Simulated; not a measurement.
# The gap of SnS2 (P6_3mc): a ladder of methods and an error budget, part 3 of 3

The study climbs from cheap functionals to G0W0 on SnS2 (P6_3mc) and then asks what each convergence step is worth.

Density functionals, hybrids, G0W0, plane waves, PAW. Known limits of the many-body steps: not at the basis limit; no spin-orbit coupling; coarse k mesh.

So far. Step 10 (G0W0, 6×6×2 mesh, 839 empty bands, screening to 200 eV): Against the run with 6×6×2 mesh, 389 empty bands, screening to 120 eV, the gap moves by +0.012 eV. Step 11 (G0W0@HSE06, 6×6×2 mesh, 389 empty bands, screening to …): Against the run with 6×6×2 mesh, 389 empty bands, screening to 120 eV on LDA, the gap moves by +0.49 eV, while the start moved by +1.05 eV.

In doubt: masses and optical values from hybrid runs of this build are listed as unsure (steps 11, 14), which bears on the screening that GW takes from such a start.

**12. G0W0@LDA, 6×6×2 mesh, 389 empty bands, screening to 120 eV, plasmon pole**

A plasmon pole stands in for the full frequency dependence of the screening; this run shows what that costs in accuracy.

This step: G0W0 on LDA, plane waves, PAW.

The input, input.yaml:

```yaml
crystal:
  lattice:
    - [3.6329521129, 0.0, 0.0]
    - [-1.8164760564, 3.1462288205, 0.0]
    - [0.0, 0.0, 11.4301507373]
  atoms:
    - { symbol: Sn, position: [0.3333333333, 0.6666666667, 0.6251043855] }
    - { symbol: Sn, position: [0.6666666667, 0.3333333333, 0.1251043855] }
    - { symbol: S, position: [0.6666666667, 0.3333333333, 0.7532371345] }
    - { symbol: S, position: [0.3333333333, 0.6666666667, 0.2532371345] }
    - { symbol: S, position: [0.0, 0.0, -0.00333952] }
    - { symbol: S, position: [0.0, 0.0, 0.49666048] }
kpoints:
  mp_grid: { grid: [6, 6, 2] }
hamiltonian:
  xc: lda
scf:
  occupations: { method: fixed }
gw:
  n_empty_bands: 389
  ecut_chi: 120
  qp_bands: [v2, c2]
  qp_kpoints: band_edges
  screening: { model: godby_needs }
```

The run is started by

```console
> dft run input.yaml --threads 3 --pin off --max-ram 92160MiB --backend cuda --events-out ev --progress --plain --runs-dir out --devices 1 --max-vram 13GiB
```

Numbers of over 12 decimals in the logs are rounded to 6 here.

The log of the run:

```text
GPUs: using 1 of 1 available (devices: 1).
[...]
GPU FFT provider: cuFFT
GPU libraries: cuBLAS 13.8.2, cuFFT 12.4.0, cuSOLVER 12.3.4
Crystal: 6 atoms, lattice volume = 130.648 Å³
Basis set: ecut = 420 eV, 2499 PW (Γ)
Bands: 32, of which v1, the nominal top of the filled ones, is band 26 counted from 1 (25 counted from 0)
Symmetry: 12 space group operations
[...]
k-points: 14 of 72
[...]
1    28      9.4229   -12.5015    -3.5560   -16.7211  0.7876    10.0886    10.0865  root
[...]
12    25      5.7740   -17.4591     2.2605   -14.8118  0.7636     5.3859     5.3872  root
    12    26      6.5831   -18.2943     2.0604   -15.8838  0.7643     6.2322     6.2330  root
    12    27      9.3950   -11.6289    -3.7179   -16.0236  0.7796    10.0734    10.0718  root
    12    28      9.3950   -11.6289    -3.7179   -16.0236  0.7796    10.0734    10.0718  root
[key lines of the parts left out:]
SCF converged after 7 iterations
Free energy (F): -15239.583580 eV
Fermi energy:    6.978454 eV
```

Wall time 39 s (1 × NVIDIA H100 80GB HBM3 (shared by 6 runs) with 3 threads of AMD EPYC 7R13 (Zen 3), shared host); peak memory 2.2 GiB.

This step gave:

```
bands summed                                 : 415
plasmon-pole fit frequency                   : 23.43 eV
RPA ε∞ on this mesh (eigenvalues)            : 7.867, 9.537, 9.537
plane waves in the screening matrix          : 411
G0W0 gap on the mesh                         : 1.746 eV
k of the valence top                         : 0, 0, 0
k of the conduction bottom                   : 0, -0.5, 0
starting gap on the mesh                     : 0.8468 eV
least direct G0W0 gap on the computed points : 2.123 eV
```

Against the run with 6×6×2 mesh, 389 empty bands, screening to 120 eV, the gap moves by +0.03 eV.

**13. G0W0@LDA, 6×6×2 mesh, 389 empty bands, screening to 120 eV, hard PAW files**

Other atomic data (hard PAW) test the pseudisation: the cutoff goes from 420 to 640 eV and the valence electrons from 52 to 68, which opens shells that were frozen.

input.yaml, as its differences from that of step 12:

```diff
@@ -16,2 +16,3 @@
   xc: lda
+  pseudopotentials: { kind: paw, source: dft }
 scf:
@@ -23,2 +24,2 @@
   qp_kpoints: band_edges
-  screening: { model: godby_needs }
+  screening: { model: contour_deformation }
```

The log of the run:

```text
GPUs: using 1 of 1 available (devices: 1).
[...]
GPU FFT provider: cuFFT
GPU libraries: cuBLAS 13.8.2, cuFFT 12.4.0, cuSOLVER 12.3.4
Crystal: 6 atoms, lattice volume = 130.648 Å³
Basis set: ecut = 640 eV, 4817 PW (Γ)
Bands: 41, of which v1, the nominal top of the filled ones, is band 34 counted from 1 (33 counted from 0)
Symmetry: 12 space group operations
[...]
k-points: 14 of 72
[...]
1    36     10.3319   -12.5123    -3.6627   -16.7342  0.7649    10.8966    10.8911  root
[...]
12    33      6.6814   -17.4583     2.2744   -14.8128  0.7162     6.3057     6.3103  root
    12    34      7.4904   -18.2940     2.0308   -15.8853  0.7318     7.1093     7.1125  root
    12    35     10.3035   -11.6305    -3.8396   -16.0299  0.7490    10.8703    10.8632  root
    12    36     10.3035   -11.6305    -3.8396   -16.0299  0.7490    10.8703    10.8632  root
[key lines of the parts left out:]
SCF converged after 8 iterations
Free energy (F): -22641.355708 eV
Fermi energy:    7.885306 eV
```

Run time: 42 s. Hardware: 1 × NVIDIA H100 80GB HBM3 (shared by 6 runs) with 3 threads; peak memory 2.1 GiB; 49 s of CPU time.

Numbers from this step:

```
bands summed                                 : 423
RPA ε∞ on this mesh (eigenvalues)            : 7.861, 9.535, 9.535
plane waves in the screening matrix          : 411
G0W0 gap on the mesh                         : 1.729 eV
k of the valence top                         : 0, 0, 0
k of the conduction bottom                   : 0, -0.5, 0
starting gap on the mesh                     : 0.8484 eV
least direct G0W0 gap on the computed points : 2.085 eV
```

Against the run with 6×6×2 mesh, 389 empty bands, screening to 120 eV, the gap moves by +0.008 eV.

**14. G0W0@PBE0, 6×6×2 mesh, 389 empty bands, screening to 120 eV**

This step: G0W0 on PBE0, plane waves, PAW.

input.yaml, as its differences from that of step 13:

```diff
@@ -15,4 +15,3 @@
 hamiltonian:
-  xc: lda
-  pseudopotentials: { kind: paw, source: dft }
+  xc: pbe0
 scf:
```

The log of the run:

```text
GPUs: using 1 of 1 available (devices: 1).
[...]
GPU FFT provider: cuFFT
GPU libraries: cuBLAS 13.8.2, cuFFT 12.4.0, cuSOLVER 12.3.4
Crystal: 6 atoms, lattice volume = 130.648 Å³
Basis set: ecut = 420 eV, 2499 PW (Γ)
Bands: 32, of which v1, the nominal top of the filled ones, is band 26 counted from 1 (25 counted from 0)
Symmetry: 12 space group operations
[...]
k-points: 14 of 72
[...]
1    27     10.4991   -11.8775    -3.6210   -15.4484  0.8155    10.4491    10.4491  root
     1    28     10.4991   -11.8775    -3.6210   -15.4484  0.8155    10.4491    10.4491  root
[...]
12    25      4.9683   -17.7055     2.0121   -15.7966  0.7808     5.0714     5.0716  root
    12    26      5.7976   -18.4060     1.8328   -16.6853  0.7871     5.9095     5.9097  root
    12    27     10.4733   -11.1199    -3.6188   -14.7017  0.8054    10.4364    10.4364  root
    12    28     10.4733   -11.1199    -3.6188   -14.7017  0.8054    10.4364    10.4364  root
[key lines of the parts left out:]
Free energy (F): -15668.501165 eV
Fermi energy:    6.200980 eV
```

Elapsed: 64 s, on 1 × NVIDIA H100 80GB HBM3 (shared by 6 runs) with 3 threads; peak memory 1.9 GiB; 76 s of CPU time.

This step gave:

| Property | Result |
| --- | --- |
| bands summed | 415 |
| RPA ε∞ on this mesh (eigenvalues) | 4.642, 5.953, 5.953 |
| plane waves in the screening matrix | 411 |
| G0W0 gap on the mesh | 2.390 eV |
| k of the valence top | 0, 0, 0 |
| k of the conduction bottom | 0, -0.5, 0 |
| starting gap on the mesh | 2.591 eV |
| least direct G0W0 gap on the computed points | 2.750 eV |

Against the run with 6×6×2 mesh, 389 empty bands, screening to 120 eV on HSE06, the gap moves by +0.17 eV, while the start moved by +0.69 eV.

**15. The ladder**

Times are wall times on 1 × NVIDIA H100 80GB HBM3 (shared by 6 runs) with 3 threads of AMD EPYC 7R13 (Zen 3), shared host, good to a factor of about two. G0W0 rows are gaps on the mesh, lowered by the amount that the mesh misses the start's edges, a rough step that assumes the same correction there.

```csv
level,gap (eV),least direct gap (eV),time
LDA,0.84,1.25,7.4 s
LDA+SOC,0.84,1.25,9.1 s
HSE06,1.89,2.27,29 s
PBE0,2.58,2.96,21 s
G0W0@LDA (137 empty bands),1.65,-,16 s
G0W0@LDA (389 empty bands),1.71,-,31 s
G0W0@LDA (839 empty bands),1.73,-,1.8 min
G0W0@HSE06 (389 empty bands),2.20,-,57 s
"G0W0@LDA (389 empty bands, plasmon pole)",1.74,-,39 s
"G0W0@LDA (389 empty bands, hard PAW)",1.72,-,42 s
G0W0@PBE0 (389 empty bands),2.38,-,64 s
```

**16. Adding up the best estimate**

```csv
term,eV,running total (eV)
"G0W0 on the mesh, top rung",1.733,1.733
"to the limit, by a line in one over the bands through the two top rungs",+0.011,1.744
band edges off the mesh,−0.007,1.736
"spin-orbit change, from LDA",−0.001,1.735
```

Changes that are not added in, each against a run with equal bands and cutoff:

```csv
change,eV
start HSE06,+0.49
plasmon pole in place of full frequency,+0.03
hard PAW files,+0.01
start PBE0,+0.67
```

**17. Outcome**

| Property | Result |
| --- | --- |
| LDA gap | 0.84 eV, indirect |
| HSE06 | 1.89 eV |
| PBE0 | 2.58 eV |
| G0W0, top rung on the mesh | 1.73 eV |
| best estimate, G0W0@LDA with spin-orbit change | 1.74 eV |
| GW settings of the top rung | 6×6×2 mesh, 839 empty bands, screening to 200 eV |
| known limits | one-shot GW, static lattice; one k mesh, untested; coarse k mesh |

What this shows: The best estimate for G0W0@LDA is 1.74 eV, indirect by LDA+SOC, against 0.84 eV at the start (both with spin-orbit coupling). The pair of rungs below gives a limit +0.02 eV away. Of the changes left open the largest, +0.67 eV, comes from starting at PBE0. Among the functionals HSE06 comes nearest: +0.15 eV from the estimate. That ranking leans on the start chosen for G0W0. The RPA ε∞ on the GW mesh averages 9.0 against 8.7 from perturbation theory, which takes a denser mesh of its own and holds the xc response as well. All runs took 7.9 min, 75 % of it in G0W0. The 6×6×2 mesh is coarse for this cell (its supercell is 22 Å along the shortest edge). The RPA ε∞ on it, from the LDA start, is 7.87 and 9.53; such meshes misread the long-range screening, most where the gap is narrow.

[Paths, hosts, dates, memory and timing lines, banners, echoed tables and standing remarks are left out of the program output.]

[Logs are printed without paths, hosts, clocks, repeated set-up lines and the standing remarks that a program may print on its own settings, such as how far it seeks lower states.]

[Runs of the session that timed out or met a known fault of the program may be left out.]

[Cells called generated may have been cut or substituted from an entry of the Crystallography Open Database or the Materials Project.]

[Hosts, paths, dates, database ids (printed as entryN), source tags and the programs' standing remarks are cut or masked in the printed files.]
